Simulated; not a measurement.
# ErAg: which magnetic order is lowest

A self-consistent run ends on one state, which hangs on the start. Several orders of ErAg are therefore started and their energies compared.

Calculated with an electronic-structure code; LDA with U = 6 eV on Er f; plane-wave spin-polarised DFT, collinear, default PAW files, self-consistent single point.

Report form: the programs' logs are mostly left out.

In doubt: a part-filled 4f shell, where there is one, can sit in one of many states (steps 2, 3, 4, 5), so energies may not be the lowest and differences between runs may mislead; warnings of the run leave room for a lower electronic state (step 4), so energies may not be the lowest and differences between runs may mislead; couplings from runs with rigid moments are approximate, which bears on exchange couplings and what follows from them; derivatives with an open 4f shell can jump between states (in some of the runs), which bears on exchange couplings and what follows from them.

## 1. Set-up

Symmetry: Pm-3m, No. 221, cubic system. The conventional cell has a = 3.574 Å, b = 3.574 Å, c = 3.574 Å, α = 90.00°, β = 90.00°, γ = 90.00°. Er has 8 Ag at 3.10 Å nearest. Ag has 8 Er at 3.10 Å nearest. Farther neighbours are not listed.

## 2. Start 1: ferro +

The first start has every moment pointing the same way.

input.yaml

```yaml
crystal:
  lattice:
    - [3.574, 0.0, 0.0]
    - [0.0, 3.574, 0.0]
    - [0.0, 0.0, 3.574]
  atoms:
    - { symbol: Er, position: [0.5, 0.5, 0.5], spin: 3.0 }
    - { symbol: Ag, position: [0.0, 0.0, 0.0] }
magnetization:
  spin_polarized: true
kpoints:
  mp_grid: { grid: [12, 12, 12] }
hamiltonian:
  xc: lda
  hubbard: { sites: [{ species: Er, l: f, u_eff: 6.0 }] }
scf:
  occupations: { method: fermi_dirac, width: 0.15 }
  lower_state_search: "off"
checkpoint:
  write: ground.run
  compress: false
  write_wavefunctions: false
  write_every: 100000
```

On the command line:

```console
$ dft run input.yaml --threads 2 --pin off --max-ram 5120MiB --backend cpu --events-out ev --progress --plain --runs-dir out
```

It took 10 s on 2 threads of Arm Neoverse V2, shared host; peak memory 0.46 GiB.

Site moment by atom:

```
atom  site moment (μB)
 Er1              2.81
 Ag2              0.00
```

The run ends ferromagnetic, with moments up to 2.81 μB.

## 3. Order 2, typed as antiferro q=(1/2,1/2,1/2) +−

Wavevectors q are in fractions of the reciprocal vectors of the first cell as typed.

Opposed moments come next; the k mesh has the same density, so that energies compare.

This order needs a doubled cell of 4 atoms.

input.yaml, the sections that differ from step 2:

```yaml
crystal:
  lattice:
    - [7.148, 0.0, 0.0]
    - [3.574, 3.574, 0.0]
    - [3.574, 0.0, 3.574]
  atoms:
    - { symbol: Er, position: [0.75, 0.5, 0.5], spin: 3.0 }
    - { symbol: Er, position: [0.25, 0.5, 0.5], spin: -3.0 }
    - { symbol: Ag, position: [0.0, 0.0, 0.0] }
    - { symbol: Ag, position: [0.5, 0.0, 0.0] }
kpoints:
  mp_grid: { grid: [6, 12, 12] }
# magnetization, hamiltonian, scf, checkpoint: as in step 2
```

Run time: 19 s. Hardware: 2 threads; peak memory 0.63 GiB; 38 s of CPU time.

Site moment by atom:

```csv
atom,site moment (μB)
Er1,2.82
Er2,-2.82
Ag3,0.00
Ag4,0.00
```

The run ends antiferromagnetic, with moments up to 2.82 μB, 0.294 meV an atom below the first run in free energy.

## 4. Start 3: antiferro q=(0,0,1/2) +−

A self-consistent run from these starting moments shows which magnetic state they lead to.

The cell is doubled to 4 atoms to hold this order.

This run holds the same structure in another cell (a 7.148 → 3.574 Å, b 5.054 → 3.574 Å, c 5.054 → 7.148 Å, α 60.0 → 90.0°, β 45.0 → 90.0°, γ 45.0 → 90.0°).

input.yaml, the sections that differ from step 3:

```yaml
crystal:
  lattice:
    - [3.574, 0.0, 0.0]
    - [0.0, 3.574, 0.0]
    - [0.0, 0.0, 7.148]
  atoms:
    - { symbol: Er, position: [0.5, 0.5, 0.25], spin: 3.0 }
    - { symbol: Er, position: [0.5, 0.5, 0.75], spin: -3.0 }
    - { symbol: Ag, position: [0.0, 0.0, 0.0] }
    - { symbol: Ag, position: [0.0, 0.0, 0.5] }
kpoints:
  mp_grid: { grid: [12, 12, 6] }
# magnetization, hamiltonian, scf, checkpoint: as in step 3
```

Wall time 45 s (2 threads); peak memory 1 GiB; 89 s of CPU time.

Site moment by atom:

| atom | site moment (μB) |
| --- | --- |
| Er1 | 2.82 |
| Er2 | -2.82 |
| Ag3 | 0.00 |
| Ag4 | 0.00 |

The run ends antiferromagnetic, with moments up to 2.82 μB, 0.0862 meV an atom below the first run in free energy.

## 5. Run 4 (antiferro q=(0,1/2,1/2) +−)

This order needs a doubled cell of 4 atoms.

This run holds the same structure in another cell (b 3.574 → 7.148 Å, c 7.148 → 5.054 Å, α 90.0 → 45.0°).

input.yaml, the sections that differ from step 4:

```yaml
crystal:
  lattice:
    - [3.574, 0.0, 0.0]
    - [0.0, 7.148, 0.0]
    - [0.0, 3.574, 3.574]
  atoms:
    - { symbol: Er, position: [0.5, 0.0, 0.5], spin: 3.0 }
    - { symbol: Er, position: [0.5, 0.5, 0.5], spin: -3.0 }
    - { symbol: Ag, position: [0.0, 0.0, 0.0] }
    - { symbol: Ag, position: [0.0, 0.5, 0.0] }
kpoints:
  mp_grid: { grid: [12, 6, 12] }
# magnetization, hamiltonian, scf, checkpoint: as in step 4
```

The job ended after 47 s (2 threads; peak memory 1 GiB; 92 s of CPU time).

The run ends antiferromagnetic, with moments up to 2.79 μB, 6.47 meV an atom below the first run in free energy.

## 6. Ranking

Lowest of the starts tried; no proof of the ground state. Ranking, by row:

```csv
typed order,final state,order kept,energy over the lowest (meV an atom),energy (meV a magnetic atom),largest moment (μB),net moment (μB a cell),atoms
"antiferro q=(0,1/2,1/2) +-",antiferromagnetic,yes,0,0,2.791,0,4
"antiferro q=(1/2,1/2,1/2) +-",antiferromagnetic,yes,6.178,12.36,2.817,0,4
"antiferro q=(0,0,1/2) +-",antiferromagnetic,yes,6.385,12.77,2.815,0,4
ferro +,ferromagnetic,yes,6.471,12.94,2.814,2.849,2
```

## 7. Check by the couplings

Couplings from a run on the lowest state (rigid moments), the nearest shells, then any above a tenth of the largest J:

```csv
pair,distance (Å),mean J (meV),range within the shell (meV)
Er–Er,3.57,-0.133,0
Er–Er,5.05,-0.0249,0.0063
Er–Er,6.19,0.0620,0
Er–Er,7.15,0.0376,0.0097
Er–Er,7.99,0.00151,0
Er–Er,8.75,-0.00566,0
Er–Er,10.11,4.8e-4,0
Er–Er,10.72,-4.5e-4,0.0075
```

With E = −Σ J e·e over ordered pairs, summed pair by pair out to 11.30 Å, the orders cost (meV a magnetic atom):

| typed order | self-consistent | from the couplings |
| --- | --- | --- |
| antiferro q=(0,1/2,1/2) +- | 0.0 | 0.0 |
| antiferro q=(1/2,1/2,1/2) +- | 12.4 | 1.1 |
| antiferro q=(0,0,1/2) +- | 12.8 | 1.5 |
| ferro + | 12.9 | 1.6 |

## 8. Summary of results

| Item | Value |
| --- | --- |
| lowest state found | antiferromagnetic (typed antiferro q=(0,1/2,1/2) +−) |
| largest site moment in that state | 2.79 μB |
| net moment a cell in that state | 0 μB |
| next state | antiferromagnetic, 12.4 meV a magnetic atom higher |

What this shows: Of the runs that finished, the antiferromagnetic state from the start «antiferro q=(0,1/2,1/2) +−» lies lowest, with moments up to 2.79 μB, 12 meV a magnetic atom below the next, another antiferromagnetic state. The moments on Er change by no more than 1 % between the orders, so they keep their size. A coupling run on the lowest state with moments reads a negative rotation (-0.17 meV a cell at q = (-0.50, 0.00, -0.50) of its cell, a point of a coarse mesh), so another order, collinear or not, may lie lower; for orders in the ranking the self-consistent energies outweigh this reading. The couplings rank the orders as the self-consistent runs do; the largest miss is 11.3 meV, on an order at 12.9 meV.

What this leaves open: Only free energies at a smearing of 0.15 eV are compared; with states at the Fermi level the differences shift at zero width. Only 4 distinct end states were reached, which is no proof of the ground state: further patterns and wavevectors are not in the ranking. The cell is a database entry; whether it is the phase that this substance takes at low temperature was not checked, so the results belong to this structure alone. The program's own search for lower states was off in the run that this rests on. Open f shells have many stationary orbital fillings and no spin–orbit coupling acts here, so the state need not be the lowest and spin-only moments miss the orbital part.

[Logs and program files are shortened in this print: banners, set-up blocks, solver, clock and traceback lines can be left out without a mark of their own.]

[Logs are printed without paths, hosts, clocks, repeated set-up lines and the standing remarks that a program may print on its own settings, such as how far it seeks lower states.]

[Hosts, paths, dates, database ids (printed as entryN), source tags and the programs' standing remarks are cut or masked in the printed files.]

[Where a cell is said to come from a database of computed structures, the database is the Materials Project.]
